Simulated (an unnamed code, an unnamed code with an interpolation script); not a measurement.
# From a coarse GW mesh to bands everywhere: Bi2Te2PbS2 (R-3m)

Wanted: quasiparticle gap and band widths of Bi2Te2PbS2 (R-3m) over the whole zone.

Calculated with the unnamed code; PBEsol, Wannier functions and G0W0, plane waves, PAW.

**1. The structure**

It takes space group R-3m (No. 166, trigonal). Conventional cell: a = 4.270 Å, b = 4.270 Å, c = 40.413 Å, α = 90.00°, β = 90.00°, γ = 120.00°. Bi has 3 S at 3.02 Å and 3 Te at 3.04 Å nearest. Nearest to Te lie 3 Bi at 3.04 Å. Nearest to Pb lie 6 S at 2.99 Å. S has 3 Pb at 2.99 Å and 3 Bi at 3.02 Å nearest. Farther neighbours and most contacts between anions are not listed.

The cell and positions come from the Crystallography Open Database and are kept as given unless a step says otherwise. Spin-orbit coupling is left out unless a step names it.

**2. PBEsol bands**

The cheap functional maps the bands first; the places of the edges decide which points the dearer methods must see.

This step: DFT, PBEsol, plane waves, PAW; PAW set soft_1.

File input.yaml:

```yaml
crystal:
  lattice:
    - [2.13505, 1.2326716922, 13.4709566667]
    - [-2.13505, 1.2326716922, 13.4709566667]
    - [0.0, -2.4653433845, 13.4709566667]
  atoms:
    - { symbol: Bi, position: [0.58139, 0.58139, 0.58139] }
    - { symbol: Bi, position: [0.41861, 0.41861, 0.41861] }
    - { symbol: Te, position: [0.87066, 0.87066, 0.87066] }
    - { symbol: Te, position: [0.12934, 0.12934, 0.12934] }
    - { symbol: Pb, position: [0.0, 0.0, 0.0] }
    - { symbol: S, position: [0.29134, 0.29134, 0.29134] }
    - { symbol: S, position: [0.70866, 0.70866, 0.70866] }
kpoints:
  mp_grid: { grid: [4, 4, 4] }
  band_path:
    path:
      - [[0.0, 0.0, 0.0], [0.5, 0.5, 0.5], [0.82775112, 0.17224888, 0.5]]
      - [[0.5, -0.17224888, 0.17224888], [0.5, 0.0, 0.0], [0.0, 0.0, 0.0], [0.33612444, -0.33612444, 0.0]]
      - [[0.66387556, 0.0, 0.33612444], [0.5, 0.0, 0.5], [0.0, 0.0, 0.0]]
    npoints: 10
hamiltonian:
  xc: pbesol
  pseudopotentials: { kind: paw, paw: { folder: soft_1 }, xc_functional: pbe }
scf:
  occupations: { method: fermi_dirac, width: 0.02 }
  n_extra_bands: 113
output:
  eigenvalues: true
  forces: true
  stress: true
  fatbands: true
  write_density: true
  write_potential: true
  elf: true
  volumetric_format: npy
```

Started as:

```console
dft run input.yaml --threads 2 --pin off --max-ram 92160MiB --backend cuda --events-out ev --progress --plain --runs-dir out --devices 1 --max-vram 13GiB
```

Numbers of over 12 decimals in the logs are rounded to 6 here.

The program printed:

```text
basis.fft_grid_basis auto: the FFT boxes are laid along the combinations [[1, -1, 0], [0, 1, 0], [0, -1, 1]] of the cell's own vectors, 4.270, 13.695 and 4.270 Å long. The dense box has 30×96×30 points. Along the cell's own vectors, as sized, it would have 96×96×96, 10.24 times as many. Of the 12 symmetry operations that the crystal satisfies within crystal.symmetry.tolerance (time reversal apart; of a slab, those th [...]
scf.n_extra_bands = 113 over 44 filled bands (N_el = 88.0): the run solves 157 bands
GPUs: using 1 of 1 available (devices: 1).
Engine: dft, x86_64-unknown-linux-gnu
Pseudopotentials: kind: paw
Pseudopotential: Bi, paw, valence charge 15, recommended cutoff 420 eV (normal), soft_1/Bi.paw
Pseudopotential: Te, paw, valence charge 16, recommended cutoff 420 eV (normal), soft_1/Te.paw
Pseudopotential: Pb, paw, valence charge 14, recommended cutoff 420 eV (normal), soft_1/Pb.paw
Pseudopotential: S, paw, valence charge 6, recommended cutoff 420 eV (normal), soft_1/S.paw
Functional definition: PBEsol
  exchange = pbesol_x
  correlation = pbesol_c
device memory: the entry about to start is reckoned to put 4.6 GiB on a device that reports 49.3 GiB free (of which the cap on the GPU budget leaves the run 13.0 GiB)
GPU FFT provider: cuFFT
GPU libraries: cuBLAS 13.8.2, cuFFT 12.4.0, cuSOLVER 12.3.4
Crystal: 7 atoms, lattice volume = 212.718 Å³
Basis set: ecut = 420 eV, 4143 PW (Γ), FFT grids on a1−a2, a2, −a2+a3, exchange–correlation on 60×192×60 points (8 copies of the dense FFT grid, shifted against one another)
Bands: 157, of which v1, the nominal top of the filled ones, is band 44 counted from 1 (43 counted from 0)
Symmetry: 12 space group operations
Space group: R-3m (ITA 166), of the structure as read, at distance tolerance 6.0e-5 Å
k-points: 13 of 64
Non-local potential: Bi, projectors of the file, l = 0: 2, l = 1: 2, l = 2: 2, l = 3: 1
Non-local potential: Te, projectors of the file, l = 0: 2, l = 1: 2, l = 2: 2, l = 3: 1
Non-local potential: Pb, projectors of the file, l = 0: 2, l = 1: 2, l = 2: 2, l = 3: 1
Non-local potential: S, projectors of the file, l = 0: 2, l = 1: 2, l = 2: 1
PAW form: soft (Blöchl's): semilocal exchange-correlation on the pseudo side does not see the compensation charge
PAW frozen core: Bi, regenerated for the run's functional, and the local potential with it (the file was generated under x = pbe(κ = 0.804, μ = 0.219515), c = pbe(β = 0.066725))
PAW frozen core: Te, regenerated for the run's functional, and the local potential with it (the file was generated under x = pbe(κ = 0.804, μ = 0.219515), c = pbe(β = 0.066725))
PAW frozen core: Pb, regenerated for the run's functional, and the local potential with it (the file was generated under x = pbe(κ = 0.804, μ = 0.219515), c = pbe(β = 0.066725))
PAW frozen core: S, regenerated for the run's functional, and the local potential with it (the file was generated under x = pbe(κ = 0.804, μ = 0.219515), c = pbe(β = 0.066725))
PAW one-centre angular grid: Bi, 590 points (default); XC on 64 Gauss nodes
PAW one-centre angular grid: Te, 590 points (default); XC on 64 Gauss nodes
PAW one-centre angular grid: Pb, 590 points (default); XC on 64 Gauss nodes
PAW one-centre angular grid: S, 110 points (default); XC on 64 Gauss nodes
Initial density: superposition of atomic densities (chi_scale 0.1, normalization cell, long waves 71 % of neutral atoms (reshape's long-wave potential 1.71 eV rms, cloud 2.94 Å wide))
Initial wavefunctions: pseudopotential atomic-orbital guess
GPU buffer pool allocated for 86400 grid points (all kernels)
GPU transforms: local potential and band sums: pruned to the plane-wave sphere, on 30×96×30
Functional: x = pbesol(κ = 0.804, μ = 0.123457), c = pbesol(β = 0.046)
SCF iter   1: F=—  HF=-51823.408624 eV  |F-HF|=—  |Δ(HF+E_count)|=         —  Δρ=2.48e-2  dr2=1.66e1  ethr=3.10e-3  ⟨swp⟩=6.0  Hψ=10445  notcnv=0  defer=1194
preconditioner: auto → Resta (q_TF=auto, 2.355 Å⁻¹)  ε∞=1.5  [insulator: Δε(μ)=0.708 eV  Ē_g=25.579 eV  σ=0.020 eV  W_gap=1.00  n_scr=52 (ndim 8)  ℏωp=17.6 eV  f_vac=0.005  D(μ)=0.00/eV (n_scr^D=0)  ε∞_Penn≈1.5]
SCF iter   2: F=—  HF=-51821.745257 eV  |F-HF|=—  |Δ(HF+E_count)|=    1.66e0  Δρ=1.33e-2  dr2=5.47e-1  ethr=3.10e-3  ⟨swp⟩=1.8  Hψ=2393  notcnv=0  defer=1311
SCF iter   3: F=—  HF=-51821.633121 eV  |F-HF|=—  |Δ(HF+E_count)|=   1.12e-1  Δρ=6.61e-3  dr2=3.18e-1  ethr=6.22e-4  ⟨swp⟩=2.0  Hψ=2447  notcnv=0  defer=1373
SCF iter   4: F=—  HF=-51821.602668 eV  |F-HF|=—  |Δ(HF+E_count)|=   3.05e-2  Δρ=1.36e-3  dr2=5.83e-3  ethr=3.61e-4  ⟨swp⟩=2.0  Hψ=781  notcnv=0  defer=1373
SCF iter   5: F=—  HF=-51821.602628 eV  |F-HF|=—  |Δ(HF+E_count)|=   3.96e-5  Δρ=4.97e-4  dr2=8.65e-4  ethr=6.63e-6  ⟨swp⟩=2.1  Hψ=2422  notcnv=0  defer=1370
SCF iter   6: F=—  HF=-51821.602847 eV  |F-HF|=—  |Δ(HF+E_count)|=   2.19e-4  Δρ=1.55e-4  dr2=7.31e-5  ethr=9.83e-7  ⟨swp⟩=2.3  Hψ=1019  notcnv=0  defer=1370
SCF iter   7: F=—  HF=-51821.602977 eV  |F-HF|=—  |Δ(HF+E_count)|=   1.29e-4  Δρ=3.12e-5  dr2=2.73e-6  ethr=8.31e-8  ⟨swp⟩=2.0  Hψ=988  notcnv=0  defer=1370
SCF iter   8: F=—  HF=-51821.602977 eV  |F-HF|=—  |Δ(HF+E_count)|=   1.74e-8  Δρ=8.21e-6  dr2=2.09e-7  ethr=3.10e-9  ⟨swp⟩=2.0  Hψ=873  notcnv=0  defer=1370
SCF iter   9: F=-51821.602977 eV  HF=-51821.602977 eV  |F-HF|=1.26e-8  |Δ(HF+E_count)|=   1.46e-8  Δρ=1.81e-6  dr2=1.73e-8  ethr=1.14e-10  ⟨swp⟩=25.5  Hψ=27049  notcnv=0
SCF 1 converged in 9 iterations: F = -51821.602977 eV  dr2 = 1.73e-8
[...]
device memory: the entry about to start is reckoned to put 3.8 GiB on a device that reports 43.3 GiB free (of which the cap on the GPU budget leaves the run 13.0 GiB)
NSCF: frozen V_eff on 73 k-points
SCF converged after 9 iterations
Free energy (F): -51821.602977 eV
Harris-Foulkes:  -51821.602977 eV  (|F-HF|=1.26e-8)
Internal energy: -51821.602964 eV  (E = F + TS)
E sigma→0 (E₀):  -51821.602970 eV
Entropy (-TS):   -0.000013 eV (-0.002 meV/atom)
Fermi energy:    8.385987 eV
--- Per-component energies (eV) ---
  E_band       = -831.715691
  E_kinetic    = 1347.887982
  E_local      = -7601.381366  (includes V_loc(G=0)·N_el)
  E_nonlocal   = 1334.388198
  E_hartree    = 3259.285039
  E_xc         = -924.811999
  E_vxc        = -769.165757  (∫ρ·V_xc dr)
  E_paw        = -41626.163167  (= ΣΔE_a)
  E_vpaw       = -1662.013253  (= ΣTr[D̂ρ^β])
  E_aug_tail   = 0.000571  (compensation charges beyond the density's cutoff)
  E_ewald      = -7611.923501
  E_core_change = 1.115280  (= ΣΔE_core)
  E_smearing   = -0.000013  (= −TS)
  E_closure    = 0.000000  (closes the sum)
  Σ components = -51821.602977   (vs F -51821.602977, Δ=0.00e0)
--- Forces (eV/Å), atoms counted from 1 ---
  atom   1  Bi     0.00000000     0.00000000    -0.04597380
  atom   2  Bi     0.00000000    -0.00000000     0.04597380
  atom   3  Te     0.00000000    -0.00000000     0.13278595
  atom   4  Te     0.00000000     0.00000000    -0.13278595
  atom   5  Pb     0.00000000     0.00000000     0.00000000
  atom   6  S      0.00000000    -0.00000000     0.05832121
  atom   7  S      0.00000000     0.00000000    -0.05832121
  max |Σ_I F_I| component: 0.00e0 eV/Å
--- Stress (GPa, compression-positive) ---
       -1.685305       0.000000       0.000000
        0.000000      -1.685305       0.000000
        0.000000       0.000000      -1.766766
  P = ⅓ Tr σ = -1.7125 GPa (-17.125 kbar)
--- Band table (eV; the first three rows and the last of 13) ---
  k-point 0: bands = [... 40 lower, 7.3716, 7.3960, 7.3960, 7.7951, 9.0284, 9.5022, 9.8249, 9.8249, ... 109 higher]
  k-point 1: bands = [... 40 lower, 6.9141, 7.1145, 7.3962, 7.7016, 9.5207, 9.8625, 10.2429, 10.7562, ... 109 higher]
  k-point 2: bands = [... 40 lower, 6.7182, 6.7981, 6.8288, 7.4387, 9.5386, 10.0627, 10.2710, 10.5696, ... 109 higher]
  k-point 12: bands = [... 40 lower, 7.2235, 7.4578, 7.4578, 8.2541, 8.5179, 9.6097, 9.6097, 9.7560, ... 109 higher]
```

The job ended after 27 s (1 × NVIDIA H100 80GB HBM3 (shared by 6 runs) with 2 threads of AMD EPYC 7R13 (Zen 3), shared host; peak memory 1.2 GiB).

This step gave:

| Item | Value |
| --- | --- |
| pressure | -1.712 GPa |
| filled bands | 44 |
| gap | 0.2638 eV |
| valence top at | T |
| conduction bottom at | T |
| least direct gap | 0.2638 eV |

The gap is direct, at (0.500, 0.500, 0.500).

The electronic bands at the labelled points (eV, zero at the top of the highest nominally filled band):

```
     point  band 41  band 42  band 43  band 44  band 45  band 46  band 47  band 48
         Γ    -0.88    -0.86    -0.86    -0.46     0.77     1.25     1.57     1.57
   halfway    -1.01    -0.82    -0.82    -0.26     0.54     1.40     1.43     1.43
         T    -1.03    -0.80    -0.80     0.00     0.26     1.36     1.36     1.50
   halfway    -1.40    -1.21    -0.99    -0.58     1.48     2.01     2.08     2.51
        H2    -1.96    -1.30    -0.99    -0.71     1.71     1.80     2.50     3.05
jump to H0    -1.96    -1.30    -0.99    -0.71     1.71     1.80     2.50     3.05
   halfway    -1.90    -1.29    -0.91    -0.54     1.20     1.78     2.09     3.03
         L    -1.54    -1.46    -1.43    -0.82     1.28     1.81     2.02     2.32
   halfway    -1.34    -1.14    -0.86    -0.55     1.27     1.61     1.99     2.50
         Γ    -0.88    -0.86    -0.86    -0.46     0.77     1.25     1.57     1.57
   halfway    -1.08    -1.04    -0.84    -0.57     1.41     1.73     2.03     2.23
        S0    -1.80    -1.45    -0.92    -0.75     1.74     1.77     2.70     2.78
jump to S2    -1.80    -1.45    -0.92    -0.75     1.74     1.77     2.70     2.78
   halfway    -1.88    -1.47    -1.10    -0.86     1.84     2.16     2.27     2.47
         F    -1.91    -1.66    -1.14    -0.56     0.84     1.84     2.34     2.64
   halfway    -1.23    -1.14    -0.98    -0.63     1.32     1.68     2.21     2.31
         Γ    -0.88    -0.86    -0.86    -0.46     0.77     1.25     1.57     1.57
```

Valence density in the ac plane of the conventional cell at fractional y = 0.000, with atoms of Bi and Te and Pb and S within 0.2 Å of it. It is the smooth field of the valence electrons, not physical close to the nuclei.

Values in units of 1e0 e/Å³, 24 rows by 14 columns, each cell a mean:
```
2.3 1.6 0.8 0.3 0.2 0.1 0.1 0.1 0.1 0.1 0.2 0.5 1.2 2.0
0.0 0.0 0.0 0.1 0.1 0.2 0.2 0.2 0.2 0.1 0.1 0.1 0.0 0.0
3.7 2.1 0.8 0.3 0.2 0.2 0.1 0.1 0.2 0.2 0.2 0.4 1.2 3.0
5.6 3.2 1.0 0.3 0.2 0.1 0.0 0.0 0.1 0.1 0.2 0.5 1.8 4.5
0.0 0.0 0.0 0.1 0.1 0.1 0.2 0.2 0.2 0.1 0.1 0.1 0.0 0.0
0.0 0.0 0.1 0.1 0.1 0.2 0.3 0.3 0.3 0.2 0.1 0.1 0.0 0.0
0.5 0.6 0.5 0.3 0.2 0.1 0.1 0.1 0.1 0.1 0.2 0.4 0.6 0.6
0.5 0.5 0.4 0.2 0.1 0.1 0.1 0.1 0.1 0.1 0.2 0.3 0.5 0.5
0.0 0.0 0.0 0.1 0.1 0.2 0.2 0.2 0.2 0.1 0.1 0.1 0.0 0.0
2.9 2.1 1.0 0.4 0.2 0.1 0.1 0.1 0.1 0.1 0.2 0.6 1.5 2.5
2.8 2.0 1.0 0.4 0.2 0.2 0.2 0.2 0.2 0.2 0.3 0.6 1.4 2.5
0.0 0.0 0.0 0.1 0.1 0.1 0.2 0.2 0.1 0.1 0.1 0.0 0.0 0.0
0.0 0.0 0.0 0.1 0.1 0.1 0.2 0.2 0.2 0.1 0.1 0.1 0.0 0.0
3.6 2.6 1.3 0.4 0.2 0.2 0.1 0.1 0.1 0.2 0.3 0.7 1.9 3.2
2.1 1.5 0.7 0.3 0.2 0.1 0.1 0.1 0.1 0.1 0.2 0.4 1.1 1.8
0.0 0.0 0.0 0.1 0.1 0.2 0.2 0.2 0.2 0.1 0.1 0.1 0.0 0.0
0.5 0.6 0.5 0.3 0.2 0.1 0.1 0.1 0.1 0.1 0.2 0.4 0.6 0.6
0.5 0.6 0.4 0.3 0.2 0.1 0.1 0.1 0.1 0.1 0.2 0.3 0.5 0.5
0.0 0.0 0.1 0.1 0.1 0.2 0.3 0.3 0.3 0.2 0.1 0.1 0.0 0.0
0.0 0.0 0.0 0.1 0.1 0.1 0.2 0.2 0.1 0.1 0.1 0.1 0.0 0.0
7.1 4.0 1.3 0.4 0.2 0.1 0.0 0.0 0.1 0.1 0.3 0.6 2.3 5.7
2.1 1.3 0.5 0.3 0.2 0.2 0.2 0.2 0.2 0.2 0.2 0.3 0.8 1.7
0.0 0.0 0.0 0.1 0.1 0.2 0.2 0.2 0.2 0.1 0.1 0.1 0.0 0.0
3.1 2.2 1.1 0.4 0.2 0.1 0.1 0.1 0.1 0.1 0.2 0.6 1.6 2.7
```
Columns run along a (4.3 Å), rows up along c (40.4 Å), edges of the conventional cell, whose origin can differ from the input's. Atoms in or near the plane, at fractional coordinates: Bi at (0.00, 0.58), Bi at (0.00, 0.42), Te at (0.00, 0.87), Te at (0.00, 0.13), Pb at (0.00, 0.00), S at (0.00, 0.29), S at (0.00, 0.71).

ELF in the ac plane of the conventional cell at fractional y = 0.000, with atoms of Bi and Te and Pb and S within 0.2 Å of it. It is the smooth field of the valence electrons, not physical close to the nuclei.

Ten even steps from '_' (0.04) to '@' (0.64), each cell a mean:
```
----==----==++++++----====--
______..--==++++++--::..____
==++**##**++----==**####++==
++**##%%**--..__::++####**++
____..--++##%%%%%%**==::..__
____..::==**####**++--..____
##@@@@%%++--::::::==**@@@@%%
%%%%%%**==::::::::--++%%@@%%
______..--==++++++--::______
========--====++==--========
----==++************++++==--
____..--++********++==..____
____..--++########**==::____
----==++++++++++++++++++==--
============++++++==--======
______..::==++++==--::______
##@@@@%%++::::::::--**@@@@%%
##%%%%##==------::--++%%@@%%
____..--++**######**==::____
......::==**##%%##++--::....
==++##%%##==..__::**%%%%**==
==++******==----==++****++++
______..--==++**++==::..____
----====----======----====--
```
Columns run along a (4.3 Å), rows up along c (40.4 Å), edges of the conventional cell, whose origin can differ from the input's. Atoms in or near the plane, at fractional coordinates: Bi at (0.00, 0.58), Bi at (0.00, 0.42), Te at (0.00, 0.87), Te at (0.00, 0.13), Pb at (0.00, 0.00), S at (0.00, 0.29), S at (0.00, 0.71).

[end of part 1 of 3]

[Paths, hosts, dates, memory and timing lines, banners, echoed tables and standing remarks are left out of the program output.]

[Logs are printed without paths, hosts, clocks, repeated set-up lines and the standing remarks that a program may print on its own settings, such as how far it seeks lower states.]

[Runs of the session that timed out or met a known fault of the program may be left out.]

[Hosts, paths, dates, database ids (printed as entryN), source tags and the programs' standing remarks are cut or masked in the printed files.]
